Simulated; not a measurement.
# B2O3 (P3_121): the gap under strain at three levels, part 3 of 3

Does the cheap functional get the change of gap under strain right for B2O3 (P3_121)?

A semilocal functional, HSE06 and G0W0, plane waves, PAW. Known limits of the many-body steps: not at the basis limit; coarse k mesh.

So far. Step 19 (Biaxial in xy +1.0 %: LDA): The gap is indirect, with the least direct gap 0.21 eV higher. Step 20 (Biaxial in xy +1.0 %: G0W0): The gap on the mesh goes from 6.27 eV to 9.33 eV, a correction of +3.06 eV. Between the two edge states, bare exchange in place of the xc potential would open the gap by 11.77 eV, and correlation takes back 8.71 eV.

## Step 21: Biaxial in xy +1.0 %: HSE06

This step: DFT, HSE06, plane waves, PAW; PAW set soft_1.

input.yaml reads:

```yaml
crystal:
  lattice:
    - [4.379158, 0.0, 0.0]
    - [-2.189579, 3.7924620752, 0.0]
    - [0.0, 0.0, 8.3397]
  atoms:
    - { symbol: B, position: [0.3991943018, 0.2281148488, 0.2244548538] }
    - { symbol: B, position: [0.7718851512, 0.1710794529, 0.5577881872] }
    - { symbol: B, position: [0.8289205471, 0.6008056982, 0.8911215205] }
    - { symbol: B, position: [0.2281148488, 0.3991943018, 0.7755451462] }
    - { symbol: B, position: [0.1710794529, 0.7718851512, 0.4422118128] }
    - { symbol: B, position: [0.6008056982, 0.8289205471, 0.1088784795] }
    - { symbol: O, position: [0.5931994419, 0.1366719986, 0.1278277516] }
    - { symbol: O, position: [0.8633280014, 0.4565274433, 0.4611610849] }
    - { symbol: O, position: [0.5434725567, 0.4068005581, 0.7944944182] }
    - { symbol: O, position: [0.1366719986, 0.5931994419, 0.8721722484] }
    - { symbol: O, position: [0.4565274433, 0.8633280014, 0.5388389151] }
    - { symbol: O, position: [0.4068005581, 0.5434725567, 0.2055055818] }
    - { symbol: O, position: [0.1641308091, 0.0, 0.3333333333] }
    - { symbol: O, position: [0.0, 0.1641308091, 0.6666666667] }
    - { symbol: O, position: [0.8358691909, 0.8358691909, 0.0] }
kpoints:
  mp_grid: { grid: [6, 6, 2] }
  band_path:
    path:
      - [0.0, 0.0, 0.0]
      - [0.5, 0.0, 0.0]
      - [0.33333333, 0.33333333, 0.0]
      - [0.0, 0.0, 0.5]
      - [0.5, 0.0, 0.5]
      - [0.33333333, 0.33333333, 0.5]
      - [0.233333331, 0.233333331, 0.5]
      - [0.0, 0.0, 0.45]
    npoints: 1
hamiltonian:
  xc: hse06
  pseudopotentials: { kind: paw, paw: { folder: soft_1 } }
scf:
  occupations: { method: fixed }
  n_extra_bands: 9
output:
  eigenvalues: true
```

Run with:

```console
$ dft run input.yaml --threads 2 --pin off --max-ram 92160MiB --backend cuda --events-out ev --progress --plain --runs-dir out --devices 1 --max-vram 13GiB
```

The job ended after 48 s (1 × NVIDIA H100 80GB HBM3 (shared by 6 runs) with 2 threads of AMD EPYC 7R13 (Zen 3), shared host; peak memory 1.7 GiB; 79 s of CPU time).

This step gave:

* gap: 8.461 eV
* valence top at: k = (0.233, 0.233, 0.500)
* conduction bottom at: A
* least direct gap: 8.689 eV

The gap stands +2.20 eV against LDA.

## Step 22: Uniaxial along x -0.5 %: relaxing the ions

This step: DFT, LDA, plane waves, PAW; PAW set soft_1.

The cell differs from the one that the last finished run ended in (a 4.379 → 4.314 Å, b 4.379 → 4.330 Å).

input.yaml reads:

```yaml
crystal:
  lattice:
    - [4.314121, 0.0, 0.0]
    - [-2.1570605, 3.7549129457, 0.0]
    - [0.0, 0.0, 8.3397]
  atoms:
    - { symbol: B, position: [0.3986134787, 0.2321249354, 0.225131087] }
    - { symbol: B, position: [0.7678750646, 0.1664885432, 0.5584644203] }
    - { symbol: B, position: [0.8335114568, 0.6013865213, 0.8917977537] }
    - { symbol: B, position: [0.2321249354, 0.3986134787, 0.774868913] }
    - { symbol: B, position: [0.1664885432, 0.7678750646, 0.4415355797] }
    - { symbol: B, position: [0.6013865213, 0.8335114568, 0.1082022463] }
    - { symbol: O, position: [0.595777164, 0.1448533967, 0.1268804356] }
    - { symbol: O, position: [0.8551466033, 0.4509237674, 0.460213769] }
    - { symbol: O, position: [0.5490762326, 0.404222836, 0.7935471023] }
    - { symbol: O, position: [0.1448533967, 0.595777164, 0.8731195644] }
    - { symbol: O, position: [0.4509237674, 0.8551466033, 0.539786231] }
    - { symbol: O, position: [0.404222836, 0.5490762326, 0.2064528977] }
    - { symbol: O, position: [0.161301255, 0.0, 0.3333333333] }
    - { symbol: O, position: [0.0, 0.161301255, 0.6666666667] }
    - { symbol: O, position: [0.838698745, 0.838698745, 0.0] }
kpoints:
  mp_grid: { grid: [6, 6, 4] }
hamiltonian:
  xc: lda
  pseudopotentials: { kind: paw, paw: { folder: soft_1 }, xc_functional: pbe }
scf:
  occupations: { method: fermi_dirac, width: 0.02 }
relax:
  f_tol: 0.01
```

Elapsed: 9.8 s, on 1 × NVIDIA H100 80GB HBM3 (shared by 6 runs) with 2 threads; peak memory 0.96 GiB.

Step by step:

```
step  energy less that of the first step (eV)  largest force component (eV/Å)
   1                                   0.0000                          0.1507
   2                                  -0.0022                          0.0801
   3                                  -0.0031                          0.0136
   4                                  -0.0031                          0.0102
   5                                  -0.0031                          0.0005
```

The run keeps the 2 symmetry operations that it works with, so distortions that break them were not tested.

The atoms that moved most (Å):

```
atom      dx      dy      dz  length
  O9   0.015  -0.002  -0.005   0.016
 O10   0.015   0.002   0.005   0.016
  B4   0.009   0.000  -0.003   0.009
  B3   0.009   0.000   0.003   0.009
 O13  -0.009   0.000   0.000   0.009
 O12  -0.008   0.001   0.002   0.009
  O8  -0.008  -0.001  -0.002   0.009
  B5  -0.007  -0.001  -0.001   0.007
```

## Step 23: Uniaxial along x -0.5 %: LDA

input.yaml reads:

```yaml
crystal:
  lattice:
    - [4.314121, 0.0, 0.0]
    - [-2.1570605, 3.7549129457, 0.0]
    - [0.0, 0.0, 8.3397]
  atoms:
    - { symbol: B, position: [0.397225611, 0.2323743798, 0.2252654346] }
    - { symbol: B, position: [0.7671235193, 0.1667823709, 0.5585347146] }
    - { symbol: B, position: [0.8355574695, 0.6013255916, 0.8921083764] }
    - { symbol: B, position: [0.2342318778, 0.3986744084, 0.7745582903] }
    - { symbol: B, position: [0.1648512312, 0.7676256202, 0.4414012321] }
    - { symbol: B, position: [0.6003411484, 0.8332176291, 0.1081319521] }
    - { symbol: O, position: [0.5951688979, 0.1451322357, 0.126743725] }
    - { symbol: O, position: [0.853026972, 0.4505426032, 0.4600108259] }
    - { symbol: O, position: [0.552217019, 0.4036992038, 0.792995206] }
    - { symbol: O, position: [0.1485178153, 0.5963007962, 0.8736714607] }
    - { symbol: O, position: [0.4500366622, 0.8548677643, 0.5399229417] }
    - { symbol: O, position: [0.4024843687, 0.5494573968, 0.2066558408] }
    - { symbol: O, position: [0.1591448084, 0.0, 0.3333333333] }
    - { symbol: O, position: [0.0010726397, 0.16207268, 0.6664660755] }
    - { symbol: O, position: [0.8389999597, 0.83792732, 0.0002005912] }
kpoints:
  mp_grid: { grid: [6, 6, 4] }
  band_path:
    path:
      - [0.0, 0.0, 0.0]
      - [0.5, 0.0, 0.0]
      - [0.33333333, 0.33333333, 0.0]
      - [0.0, 0.0, 0.5]
      - [0.5, 0.0, 0.5]
      - [0.33333333, 0.33333333, 0.5]
      - [0.233333331, 0.233333331, 0.5]
      - [0.0, 0.0, 0.45]
    npoints: 1
hamiltonian:
  xc: lda
  pseudopotentials: { kind: paw, paw: { folder: soft_1 }, xc_functional: pbe }
scf:
  occupations: { method: fermi_dirac, width: 0.02 }
  n_extra_bands: 9
output:
  eigenvalues: true
  forces: true
  stress: true
```

Run time: 4 s. Hardware: 1 × NVIDIA H100 80GB HBM3 (shared by 6 runs) with 2 threads; peak memory 0.92 GiB; 4.5 s of CPU time.

This step gave:

```yaml
pressure: -2.105 GPa
gap: 6.300 eV
valence_top_at: k = (0.233, 0.233, 0.500)
conduction_bottom_at: k = (0.000, 0.000, 0.450)
least_direct_gap: 6.561 eV
```

The gap is indirect, with the least direct gap 0.26 eV higher.

## Step 24: Uniaxial along x -0.5 %: G0W0

This step: G0W0 on LDA, plane waves, PAW; PAW set soft_1.

Edit input.yaml of step 23 so:

```diff
@@ -22,14 +22,3 @@
 kpoints:
-  mp_grid: { grid: [6, 6, 4] }
-  band_path:
-    path:
-      - [0.0, 0.0, 0.0]
-      - [0.5, 0.0, 0.0]
-      - [0.33333333, 0.33333333, 0.0]
-      - [0.0, 0.0, 0.5]
-      - [0.5, 0.0, 0.5]
-      - [0.33333333, 0.33333333, 0.5]
-      - [0.233333331, 0.233333331, 0.5]
-      - [0.0, 0.0, 0.45]
-    npoints: 1
+  mp_grid: { grid: [6, 6, 2] }
 hamiltonian:
@@ -38,7 +27,8 @@
 scf:
-  occupations: { method: fermi_dirac, width: 0.02 }
-  n_extra_bands: 9
-output:
-  eigenvalues: true
-  forces: true
-  stress: true
+  occupations: { method: fixed }
+gw:
+  n_empty_bands: 510
+  ecut_chi: 140
+  qp_bands: [v4, c4]
+  qp_kpoints: band_edges
+  screening: { model: contour_deformation }
```

It took 54 s on 1 × NVIDIA H100 80GB HBM3 (shared by 6 runs) with 2 threads; peak memory 2.8 GiB.

Numbers from this step:

| Quantity | Value |
| --- | --- |
| bands summed | 546 |
| RPA ε∞ on this mesh (eigenvalues) | 2.780, 2.822, 2.825 |
| plane waves in the screening matrix | 503 |
| G0W0 gap on the mesh | 9.340 eV |
| k of the valence top | -0.5, 0.1667, -0.5 |
| k of the conduction bottom | 0, 0, -0.5 |
| starting gap on the mesh | 6.306 eV |
| least direct G0W0 gap on the computed points | 9.647 eV |

The gap on the mesh goes from 6.31 eV to 9.34 eV, a correction of +3.03 eV. Between the two edge states, bare exchange in place of the xc potential would open the gap by 11.78 eV, and correlation takes back 8.75 eV.

## Step 25: Uniaxial along x -0.5 %: HSE06

This step: DFT, HSE06, plane waves, PAW; PAW set soft_1.

Edit input.yaml of step 24 so:

```diff
@@ -23,12 +23,24 @@
   mp_grid: { grid: [6, 6, 2] }
+  band_path:
+    path:
+      - [0.0, 0.0, 0.0]
+      - [0.5, 0.0, 0.0]
+      - [0.33333333, 0.33333333, 0.0]
+      - [0.0, 0.0, 0.5]
+      - [0.5, 0.0, 0.5]
+      - [0.33333333, 0.33333333, 0.5]
+      - [0.233333331, 0.233333331, 0.5]
+      - [0.0, 0.0, 0.45]
+    npoints: 1
 hamiltonian:
-  xc: lda
-  pseudopotentials: { kind: paw, paw: { folder: soft_1 }, xc_functional: pbe }
+  xc: hse06
+  pseudopotentials: { kind: paw, paw: { folder: soft_1 } }
 scf:
   occupations: { method: fixed }
-gw:
-  n_empty_bands: 510
-  ecut_chi: 140
-  qp_bands: [v4, c4]
-  qp_kpoints: band_edges
-  screening: { model: contour_deformation }
+  n_extra_bands: 9
+output:
+  eigenvalues: true
+  write_density: true
+  write_potential: true
+  elf: true
+  volumetric_format: npy
```

Elapsed: 51 s, on 1 × NVIDIA H100 80GB HBM3 (shared by 6 runs) with 2 threads; peak memory 1.8 GiB; 80 s of CPU time.

Numbers from this step:

| Property | Result |
| --- | --- |
| gap | 8.498 eV |
| valence top at | k = (0.233, 0.233, 0.500) |
| conduction bottom at | A |
| least direct gap | 8.772 eV |

The gap stands +2.20 eV against LDA.

## Step 26: Gaps under strain

Gaps in eV; G0W0 is the start's gap plus the shift on one mesh and one count of bands for all cells.

```
                 strain   LDA  G0W0@LDA  HSE06  change, LDA  change, G0W0@LDA  change, HSE06
             unstrained  6.29      9.33   8.49            -                 -              -
     hydrostatic -1.0 %  6.34      9.34   8.54       +0.042            +0.010         +0.046
     hydrostatic +4.0 %  6.06      9.22   8.24       −0.230            −0.117         −0.254
uniaxial along z +4.0 %  6.22      9.31   8.40       −0.074            −0.028         −0.091
   biaxial in xy +1.0 %  6.26      9.32   8.46       −0.029            −0.014         −0.033
uniaxial along x -0.5 %  6.30      9.33   8.50       +0.006           +0.0002         +0.005
```

## Step 27: Summary of results

- unstrained: LDA 6.29, G0W0@LDA 9.33, HSE06 8.49 eV
- hydrostatic -1.0 %: LDA 6.34, G0W0@LDA 9.34, HSE06 8.54 eV
- hydrostatic +4.0 %: LDA 6.06, G0W0@LDA 9.22, HSE06 8.24 eV
- uniaxial along z +4.0 %: LDA 6.22, G0W0@LDA 9.31, HSE06 8.40 eV
- biaxial in xy +1.0 %: LDA 6.26, G0W0@LDA 9.32, HSE06 8.46 eV
- uniaxial along x -0.5 %: LDA 6.30, G0W0@LDA 9.33, HSE06 8.50 eV

In words: Hydrostatic -1.0 %: the G0W0@LDA gap changes by under 0.03 eV, which these settings can't resolve. Hydrostatic +4.0 %: the G0W0@LDA gap changes by −0.12 eV. Uniaxial along z +4.0 %: the G0W0@LDA gap changes by under 0.03 eV, which these settings can't resolve. Biaxial in xy +1.0 %: the G0W0@LDA gap changes by under 0.03 eV, which these settings can't resolve. The slope for hydrostatic strain is −0.025 eV for each per cent, between hydrostatic -1.0 % and hydrostatic +4.0 %. LDA misses the unstrained G0W0@LDA gap by −3.04 eV but its changes by 0.114 eV at most. HSE06 misses the unstrained G0W0@LDA gap by −0.84 eV but its changes by 0.137 eV at most. Levels are read on the mesh, at the zone's corners and at the band edges found on the unstrained path, so a valley that moves off them is missed. The count of screening plane waves jumps between cells, which leaves noise of a few hundredths of an eV in G0W0. The 6×6×2 mesh is coarse for this cell (its supercell is 17 Å along the shortest edge). The RPA ε∞ on it, from the LDA start, is 2.77 and 2.82; such meshes misread the long-range screening, most where the gap is narrow.

[Paths, hosts, dates, memory and timing lines, banners, echoed tables and standing remarks are left out of the program output.]

[Logs are printed without paths, hosts, clocks, repeated set-up lines and the standing remarks that a program may print on its own settings, such as how far it seeks lower states.]

[Runs of the session that timed out or met a known fault of the program may be left out.]

[Cells called generated may have been cut or substituted from an entry of the Crystallography Open Database or the Materials Project.]

[Hosts, paths, dates, database ids (printed as entryN), source tags and the programs' standing remarks are cut or masked in the printed files.]
